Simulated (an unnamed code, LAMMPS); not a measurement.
## Polycarbonate of ethylene with Li+ PF6- (capped chains of 4 units) at 300 K (104 atoms): cheaper and dearer calculations compared

Aim: see how far forces, energy, pressure and gap of polycarbonate of ethylene with Li+ PF6- (capped chains of 4 units) at 300 K (104 atoms) move when the settings change, and what each change costs. A setting counts as converged where the r.m.s. difference of forces stays under 1 % of the r.m.s. force.

Program: the unnamed code. Level of theory: Kohn-Sham DFT, PBE+D3(BJ), PAW (set soft_2), plane waves. Results are calculated unless marked as measured.

**1. The starting structure**

The cell holds 104 atoms: 28 C, 24 O, 44 H, 1 P, 6 F and 1 Li. Cell: a = 10.342 Å, b = 10.342 Å, c = 10.342 Å, α = 90.0°, β = 90.0°, γ = 90.0°. 2 polycarbonate of ethylene chains of 4 units with methyl end groups, 1 Li+, 1 PF6- placed at random, at 1.38 g/cm³; overlaps pushed apart, then 20 ps at 800 K with stiff harmonic cages for PF6 and BF4 with UFF radii; Joung-Cheatham ions (J. Phys. Chem. B 112, 9020 (2008)); MMFF94 bonds, angles, torsions, charges and radii (Halgren, J. Comput. Chem. 17, 490 (1996)) in harmonic and 12-6 forms; charges of ions scaled by 0.8. Snapshot after 30 ps at 300 K and fixed volume.

Before any run, some limits are plain. The network of contacts between molecules at the start is that of the classical potential that made the cell, and needn't be the one that DFT or experiment would give. The density was typed from a rule of thumb and may lie off the real one at this temperature. Only the Γ point is sampled in the main run, in a cell whose shortest periodic width is 10 Å.

**2. The classical run that made the cell**

A classical potential supplies the starting structure, since it reaches far longer times than DFT.

This step: classical MD, stiff harmonic cages for PF6 and BF4 with UFF radii; Joung-Cheatham ions (J. Phys. Chem. B 112, 9020 (2008)); MMFF94 bonds, angles, torsions, charges and radii (Halgren, J. Comput. Chem. 17, 490 (1996)) in harmonic and 12-6 forms; charges of ions scaled by 0.8 (LAMMPS 22 Jul 2025 - Update 4).

in.lmp

```
# polycarbonate of ethylene with Li+ PF6-
units real
atom_style full
boundary p p p
bond_style harmonic
angle_style harmonic
dihedral_style opls
improper_style harmonic
special_bonds lj 0 0 0.5 coul 0 0 0.75
read_data data.lmp
neigh_modify delay 0 every 1 check yes one 4000
comm_modify cutoff 12.0
timestep 0.5
thermo_style custom step time temp pe press density
thermo_modify norm yes
# push overlapping molecules apart
pair_style soft 2.6
pair_coeff * * 0.0
variable a equal ramp(1,60)
fix ad all adapt 1 pair soft a * * v_a
velocity all create 800 98783 mom yes dist gaussian
fix lim all nve/limit 0.03
fix lan all langevin 800 800 50 98784 zero yes
thermo 1000
run 3000 post no
unfix ad
pair_style lj/cut/coul/long 9.0
pair_modify mix arithmetic tail yes
pair_coeff 1 1 0.0678 3.3680   # C
pair_coeff 2 2 0.0763 3.0430   # O
pair_coeff 3 3 0.0678 3.4070   # C
pair_coeff 4 4 0.0763 2.9870   # O
pair_coeff 5 5 0.0216 2.5400   # H
pair_coeff 6 6 0.3050 3.6946   # P
# [... 20 lines left out ...]
compute msd all msd com yes
thermo 7500
fix md all nvt temp 300 300 100
run 30000 post no
print "== T300: mean square displacement over the hold $(c_msd[4]:%.2f) A^2"
unfix md
uncompute msd
write_dump all custom T300.dump id type xs ys zs modify sort id
```

The run is started by

```sh
$ lmp -in in.lmp -log none -nocite
```

Numbers of over 12 decimals in the logs are rounded to 6 here.

What it wrote:

```text
LAMMPS (22 Jul 2025 - Update 4)
Reading data file ...
  orthogonal box = (0 0 0) to (10.34175 10.34175 10.34175)
  104 atoms
  orthogonal box = (0 0 0) to (10.34175 10.34175 10.34175)
  112 bonds
  160 angles
  170 dihedrals
  8 impropers
WARNING: Bond/angle/dihedral extent > half of periodic box length
   Step          Time           Temp          PotEng         Press         Density
         0   0              800            0.64349161     4048.4521      1.3760001
      1000   500            707.48686      2.621572       27413.798      1.3760001
      2000   1000           651.93908      2.338171       26359.036      1.3760001
[... 46 lines left out ...]
WARNING: Bond/angle/dihedral extent > half of periodic box length
   Step          Time           Temp          PotEng         Press         Density
[... 2 lines left out ...]
     52500   51500          326.04809     -3.4638448      4190.5552      1.3760001
     60000   59000          302.23055     -3.5623709     -64.969197      1.3760001
     67500   66500          307.85025     -3.563431       3069.0341      1.3760001
     72000   71000          322.44633     -3.5274577     -6432.963       1.3760001
WARNING: Bond/angle/dihedral extent > half of periodic box length
== T300: mean square displacement over the hold 2.81 A^2
```

The input also reads data.lmp (atoms, bonds and types; not printed here).

**3. Plane-wave single point**

The first run fixes the reference, at a cutoff of 420 eV.

input.yaml

```yaml
crystal:
  lattice:
    - [10.34175, 0.0, 0.0]
    - [0.0, 10.34175, 0.0]
    - [0.0, 0.0, 10.34175]
  atoms:
    - { symbol: C, position: [0.94658, 0.82285, 0.38094] }
    - { symbol: O, position: [0.07528, 0.87859, 0.34972] }
    - { symbol: C, position: [0.1718, 0.7961, 0.36174] }
    - { symbol: O, position: [0.15688, 0.67995, 0.39194] }
    - { symbol: O, position: [0.2903, 0.85143, 0.37296] }
    - { symbol: C, position: [0.29766, 0.98648, 0.35202] }
    - { symbol: C, position: [0.27349, 0.05528, 0.48203] }
    - { symbol: O, position: [0.28352, 0.19696, 0.46215] }
    - { symbol: C, position: [0.30958, 0.26371, 0.56997] }
    - { symbol: O, position: [0.27914, 0.22447, 0.67978] }
    - { symbol: O, position: [0.35194, 0.38119, 0.53577] }
    - { symbol: C, position: [0.39378, 0.45529, 0.65399] }
    - { symbol: C, position: [0.49858, 0.38338, 0.72487] }
    - { symbol: O, position: [0.5981, 0.47529, 0.77057] }
    - { symbol: C, position: [0.687, 0.50566, 0.68314] }
    - { symbol: O, position: [0.67571, 0.46456, 0.57276] }
    - { symbol: O, position: [0.78584, 0.56954, 0.73682] }
    - { symbol: C, position: [0.8945, 0.57679, 0.64562] }
    - { symbol: C, position: [0.00675, 0.48431, 0.67446] }
    - { symbol: O, position: [0.9989, 0.35791, 0.62348] }
    - { symbol: C, position: [0.93846, 0.27161, 0.70509] }
    - { symbol: O, position: [0.88868, 0.29331, 0.81064] }
    - { symbol: O, position: [0.92074, 0.16403, 0.63465] }
    - { symbol: C, position: [0.84414, 0.06297, 0.69291] }
    - { symbol: C, position: [0.7132, 0.07112, 0.6221] }
    - { symbol: C, position: [0.69969, 0.11718, 0.48042] }
    - { symbol: H, position: [0.924, 0.7366, 0.32532] }
    - { symbol: H, position: [0.9475, 0.79926, 0.4883] }
    - { symbol: H, position: [0.87301, 0.89633, 0.36267] }
    - { symbol: H, position: [0.39738, 0.01573, 0.32484] }
    - { symbol: H, position: [0.23966, 0.0206, 0.27366] }
    - { symbol: H, position: [0.18278, 0.03505, 0.52106] }
    - { symbol: H, position: [0.34443, 0.03084, 0.55982] }
    - { symbol: H, position: [0.30902, 0.46342, 0.71534] }
    - { symbol: H, position: [0.42968, 0.55246, 0.62842] }
    - { symbol: H, position: [0.46466, 0.33418, 0.80658] }
    - { symbol: H, position: [0.54542, 0.29967, 0.67858] }
    - { symbol: H, position: [0.87038, 0.56954, 0.54039] }
    - { symbol: H, position: [0.9259, 0.67702, 0.65174] }
    - { symbol: H, position: [0.02552, 0.47861, 0.77944] }
    - { symbol: H, position: [0.09749, 0.52601, 0.6443] }
    - { symbol: H, position: [0.89157, 0.96873, 0.68249] }
    - { symbol: H, position: [0.83027, 0.07746, 0.79328] }
    - { symbol: H, position: [0.63083, 0.10568, 0.68753] }
    - { symbol: H, position: [0.68429, 0.96762, 0.61258] }
    - { symbol: H, position: [0.61317, 0.06874, 0.43245] }
    - { symbol: H, position: [0.68422, 0.22586, 0.47954] }
    - { symbol: H, position: [0.79032, 0.08172, 0.42141] }
    - { symbol: C, position: [0.87951, 0.74976, 0.94911] }
    - { symbol: O, position: [0.99865, 0.71527, 0.88934] }
    - { symbol: C, position: [0.08842, 0.68078, 0.97842] }
    - { symbol: O, position: [0.0761, 0.67764, 0.09449] }
    - { symbol: O, position: [0.18881, 0.63371, 0.91352] }
    - { symbol: C, position: [0.28558, 0.58001, 0.98985] }
    - { symbol: C, position: [0.39536, 0.67261, 0.01983] }
    - { symbol: O, position: [0.45149, 0.70787, 0.90067] }
    - { symbol: C, position: [0.39145, 0.79745, 0.82729] }
    - { symbol: O, position: [0.43356, 0.82376, 0.72112] }
    - { symbol: O, position: [0.30653, 0.86462, 0.89832] }
    - { symbol: C, position: [0.26395, 0.97562, 0.82104] }
    - { symbol: C, position: [0.15402, 0.04482, 0.89378] }
    - { symbol: O, position: [0.20838, 0.10292, 0.00345] }
    - { symbol: C, position: [0.12754, 0.19042, 0.06057] }
    - { symbol: O, position: [0.02259, 0.22636, 0.01779] }
    - { symbol: O, position: [0.17867, 0.22238, 0.1734] }
    - { symbol: C, position: [0.11282, 0.32028, 0.23617] }
    - { symbol: C, position: [0.99352, 0.26104, 0.30604] }
    - { symbol: O, position: [0.91772, 0.36642, 0.35776] }
    - { symbol: C, position: [0.83585, 0.40794, 0.26282] }
    - { symbol: O, position: [0.83889, 0.37452, 0.15109] }
    - { symbol: O, position: [0.76405, 0.50714, 0.3061] }
    - { symbol: C, position: [0.67215, 0.56353, 0.22091] }
    - { symbol: C, position: [0.64897, 0.7023, 0.2599] }
    - { symbol: C, position: [0.60809, 0.71399, 0.39891] }
    - { symbol: H, position: [0.83537, 0.81597, 0.88392] }
    - { symbol: H, position: [0.80843, 0.67068, 0.95537] }
    - { symbol: H, position: [0.8963, 0.80042, 0.04625] }
    - { symbol: H, position: [0.3381, 0.50362, 0.9359] }
    [... 20 atom lines left out ...]
    - { symbol: F, position: [0.76973, 0.12159, 0.09366] }
    - { symbol: F, position: [0.65836, 0.24812, 0.96686] }
    - { symbol: F, position: [0.66018, 0.02684, 0.93082] }
    - { symbol: F, position: [0.46679, 0.13755, 0.9927] }
    - { symbol: F, position: [0.58672, 0.98582, 0.11984] }
    - { symbol: Li, position: [0.85127, 0.29566, 0.98426] }
kpoints:
  mp_grid: { grid: [1, 1, 1] }
hamiltonian:
  xc: pbe
  dispersion: d3bj
scf:
  occupations: { method: fixed }
output:
  forces: true
  stress: true
  populations: true
  dos:
    method: { smearing: { sigma: 0.15 } }
    de: 0.1
    projected: { site_lists: { C: [C], F: [F], H: [H], Li: [Li], O: [O] } }
  eigenvalues: true
  write_density: true
  write_potential: true
  volumetric_format: npy
  elf: true
```

The run is started by

```sh
$ dft run input.yaml --threads 8 --pin off --max-ram 15872MiB --backend cpu --events-out ev --progress --plain --runs-dir out
```

What it wrote:

```text
Engine: dft, x86_64-unknown-linux-gnu
Pseudopotentials: kind: paw
Pseudopotential: C, paw, valence charge 4, recommended cutoff 420 eV (normal), C.paw
Pseudopotential: O, paw, valence charge 6, recommended cutoff 420 eV (normal), O.paw
Pseudopotential: H, paw, valence charge 1, recommended cutoff 420 eV (normal), H.paw
Pseudopotential: P, paw, valence charge 5, recommended cutoff 420 eV (normal), P.paw
Pseudopotential: F, paw, valence charge 7, recommended cutoff 420 eV (normal), F.paw
Pseudopotential: Li, paw, valence charge 3, recommended cutoff 420 eV (normal), Li.paw
Functional definition: PBE
  parameter kappa = 0.804
  parameter beta = 0.066725
  exchange = pbe_x(kappa = kappa, mu = beta*pi^2/3)
  correlation = pbe_c(beta = beta)
Crystal: 104 atoms, lattice volume = 1106.069 Å³
Basis set: ecut = 420 eV, 21631 PW (Γ), exchange–correlation on 144×144×144 points (8 copies of the dense FFT grid, shifted against one another)
Bands: 279, of which v1, the nominal top of the filled ones, is band 175 counted from 1 (174 counted from 0)
Symmetry: 1 space group operations
Space group: P1 (ITA 1), of the structure as read, at distance tolerance 1.0e-4 Å
k-points: 1
Non-local potential: C, projectors of the file, l = 0: 2, l = 1: 2, l = 2: 1
Non-local potential: O, projectors of the file, l = 0: 2, l = 1: 2, l = 2: 1
Non-local potential: H, projectors of the file, l = 0: 2, l = 1: 1
Non-local potential: P, projectors of the file, l = 0: 2, l = 1: 2, l = 2: 2
Non-local potential: F, projectors of the file, l = 0: 2, l = 1: 2, l = 2: 1
Non-local potential: Li, projectors of the file, l = 0: 3, l = 1: 2, l = 2: 1
PAW form: soft (Blöchl's): semilocal exchange-correlation on the pseudo side does not see the compensation charge
PAW one-centre angular grid: C, 110 points (default); XC on 64 Gauss nodes
PAW one-centre angular grid: O, 110 points (default); XC on 64 Gauss nodes
PAW one-centre angular grid: H, 110 points (default); XC on 64 Gauss nodes
PAW one-centre angular grid: P, 110 points (default); XC on 64 Gauss nodes
PAW one-centre angular grid: F, 110 points (default); XC on 64 Gauss nodes
PAW one-centre angular grid: Li, 110 points (default); XC on 64 Gauss nodes
Initial density: superposition of atomic densities (neutral atoms: chi_scale 0, normalization atom), corrected by the library's trained network
Initial wavefunctions: pseudopotential atomic-orbital guess
Functional: x = pbe(κ = 0.804, μ = 0.219515), c = pbe(β = 0.066725)
SCF iter   1: F=—  HF=-27151.922750 eV  |F-HF|=—  |Δ(HF+E_count)|=         —  Δρ=5.15e-3  dr2=3.89e-1  ethr=1.77e-3  ⟨swp⟩=4.0  Hψ=1080  notcnv=0  defer=101
preconditioner: auto → Resta (q_TF=auto, 2.252 Å⁻¹)  ε∞=2.5  [insulator: Δε(μ)=4.919 eV  Ē_g=17.162 eV  n_scr=202 (ndim 8)  ℏωp=20.8 eV  f_vac=0.266  ε∞_Penn≈2.5]
SCF iter   2: F=—  HF=-27151.838754 eV  |F-HF|=—  |Δ(HF+E_count)|=   8.40e-2  Δρ=2.49e-3  dr2=9.18e-2  ethr=1.11e-4  ⟨swp⟩=3.0  Hψ=483  notcnv=0  defer=102
SCF iter   3: F=—  HF=-27151.824168 eV  |F-HF|=—  |Δ(HF+E_count)|=   1.46e-2  Δρ=1.37e-3  dr2=2.34e-2  ethr=2.62e-5  ⟨swp⟩=3.0  Hψ=343  notcnv=0  defer=102
SCF iter   4: F=—  HF=-27151.819681 eV  |F-HF|=—  |Δ(HF+E_count)|=   4.49e-3  Δρ=6.37e-4  dr2=4.75e-3  ethr=6.69e-6  ⟨swp⟩=3.0  Hψ=355  notcnv=0  defer=102
SCF iter   5: F=—  HF=-27151.818837 eV  |F-HF|=—  |Δ(HF+E_count)|=   8.44e-4  Δρ=2.18e-4  dr2=5.92e-4  ethr=1.36e-6  ⟨swp⟩=3.0  Hψ=355  notcnv=0  defer=102
SCF iter   6: F=—  HF=-27151.818797 eV  |F-HF|=—  |Δ(HF+E_count)|=   4.05e-5  Δρ=1.11e-4  dr2=1.18e-4  ethr=1.69e-7  ⟨swp⟩=2.0  Hψ=357  notcnv=0  defer=102
SCF iter   7: F=—  HF=-27151.818764 eV  |F-HF|=—  |Δ(HF+E_count)|=   3.30e-5  Δρ=3.03e-5  dr2=9.12e-6  ethr=3.38e-8  ⟨swp⟩=2.0  Hψ=350  notcnv=0  defer=102
SCF iter   8: F=—  HF=-27151.819952 eV  |F-HF|=—  |Δ(HF+E_count)|=   1.19e-3  Δρ=1.72e-5  dr2=2.75e-6  ethr=2.61e-9  ⟨swp⟩=3.0  Hψ=455  notcnv=0  defer=102
SCF iter   9: F=—  HF=-27151.819952 eV  |F-HF|=—  |Δ(HF+E_count)|=   3.24e-7  Δρ=5.00e-6  dr2=2.54e-7  ethr=7.86e-10  ⟨swp⟩=3.0  Hψ=357  notcnv=0  defer=102
SCF iter  10: F=-27151.819952 eV  HF=-27151.819952 eV  |F-HF|=2.60e-8  |Δ(HF+E_count)|=   8.41e-9  Δρ=2.27e-6  dr2=5.27e-8  ethr=2.86e-11  ⟨swp⟩=26.0  Hψ=3109  notcnv=0
SCF 1 converged in 10 iterations: F = -27151.819952 eV  dr2 = 5.27e-8
  greatest PAW one-centre occupation: 1.000 electrons in one spin orbital (limit 2), on the Li atom at site 103 (counted from 0), in its partial waves of l = 0
WARN: The input density's exchange-correlation potential varies sharply where the density is thin. Do not read a vacuum level from v_tot or v_xc, or from such a field of the output density. On a cell that repeats whose density bears no net charge and no dipole along the vacuum's axis use v_es (v_loc + v_h of the components); [...]
SCF converged after 10 iterations
Free energy (F): -27151.819952 eV
Harris-Foulkes:  -27151.819952 eV  (|F-HF|=2.60e-8)
Internal energy: -27151.819952 eV  (E = F + TS)
E sigma→0 (E₀):  -27151.819952 eV
Fermi energy:    -0.705830 eV
--- Per-component energies (eV) ---
  E_band       = -3028.718470
  E_kinetic    = 8703.979277
  E_local      = -31476.117928  (includes V_loc(G=0)·N_el)
  E_nonlocal   = 2421.742738
  E_hartree    = 11960.575263
  E_xc         = -4043.417479
  E_vxc        = -5097.641608  (∫ρ·V_xc dr)
  E_paw        = -8398.765965  (= ΣΔE_a)
  E_vpaw       = -1501.845556  (= ΣTr[D̂ρ^β])
  E_aug_tail   = 0.011686  (compensation charges beyond the density's cutoff)
  E_ewald      = -6314.294801
  E_disp       = -5.532741  (pairwise vdW)
  E_smearing   = -0.000000  (= −TS)
  E_closure    = -0.000000  (closes the sum)
  Σ components = -27151.819952   (vs F -27151.819952, Δ=0.00e0)
--- Forces (eV/Å), atoms counted from 1 ---
  atom   1  C      0.65182829     0.13193558     1.23892075
  atom   2  O     -1.63098023     0.51610527    -0.56447095
  atom   3  C      0.11728496    -3.13894927     2.75945060
  atom   4  O      0.55414392     1.93309297    -1.10581756
  atom   5  O     -0.30986465    -0.47374017    -0.94035826
  atom   6  C      1.63709101     1.56462639     1.09472836
  atom   7  C      1.67744606     0.96218772    -0.13319409
  atom   8  O      0.53554596    -0.90647013    -0.48919325
  atom   9  C     -1.89535574    -0.40986902     0.84774858
  atom  10  O      1.10075680     0.78523086    -1.21248100
  atom  11  O      0.69600500     0.54709711     1.20097861
  atom  12  C     -0.09217618    -0.50281457    -0.81030167
  atom  13  C      1.54821549     0.44892581    -0.26860436
  atom  14  O     -0.70141800    -0.26549877     1.34359665
[...]
atom 103  F     -0.43874436     0.31772905     1.24376271
  atom 104  Li    -0.19754785    -0.28699067     0.49578570
  max |Σ_I F_I| component: 1.85e-4 eV/Å
--- Stress (GPa, compression-positive) ---
        0.530300      -0.231441       0.109230
       -0.231443      -0.164183       0.128711
        0.109228       0.128711       1.057514
  P = ⅓ Tr σ = 0.4745 GPa (4.745 kbar)
--- Band table (eV) ---
  k-point 0: bands = ["-43.5427", "-25.5164", "-23.7739", "-23.6935", [... 263 levels ...], "11.4339", "11.5141", "11.5461", "11.6508", "11.7025", "11.7837", "11.8209", "11.8428", "11.8685", "11.8951", "11.9995", "12.0867"]
--- Löwdin populations: 104 sites ---
  site symbol       q [e]
     0      C      4.2032
     1      O      6.2782
     2      C      3.2935
[...]
103     Li      2.2278
  spilling = 0.012305 (of n_electrons = 350.000000)
```

The job ended after 5.7 s (8 threads of Intel Xeon Platinum 8488C (Sapphire Rapids), shared host; peak memory 1.4 GiB; 31 s of CPU time).

The program notes that the exchange-correlation potential is rough where the density is thin.

The run gave:

| Quantity | Value |
| --- | --- |
| free energy | -27151.8200 eV |
| free energy per atom | -261.0752 eV/atom |
| SCF cycles | 10 |
| pressure | 0.4745 GPa |
| r.m.s. force component | 0.8763 eV/Å |
| longest force | 4.181 eV/Å |
| Fermi energy | -0.7058 eV |
| gap (highest filled to lowest empty level) | 4.904 eV |
| spilling of the projection | 0.0123 |

The r.m.s. force component of 0.88 eV/Å and the pressure of 0.47 GPa set the scale for the differences below.

[end of part 1 of 4]

[Logs are printed without paths, hosts, clocks, repeated set-up lines and the standing remarks that a program may print on its own settings, such as how far it seeks lower states.]

[Hosts, paths, dates, database ids (printed as entryN), source tags and the programs' standing remarks are cut or masked in the printed files.]

[The MMFF94 radii named for the starting cell were scaled by 0.96; in molecules described by MMFF94, hydrogen bound to N, O or S took a small fixed 12-6 site in their place.]
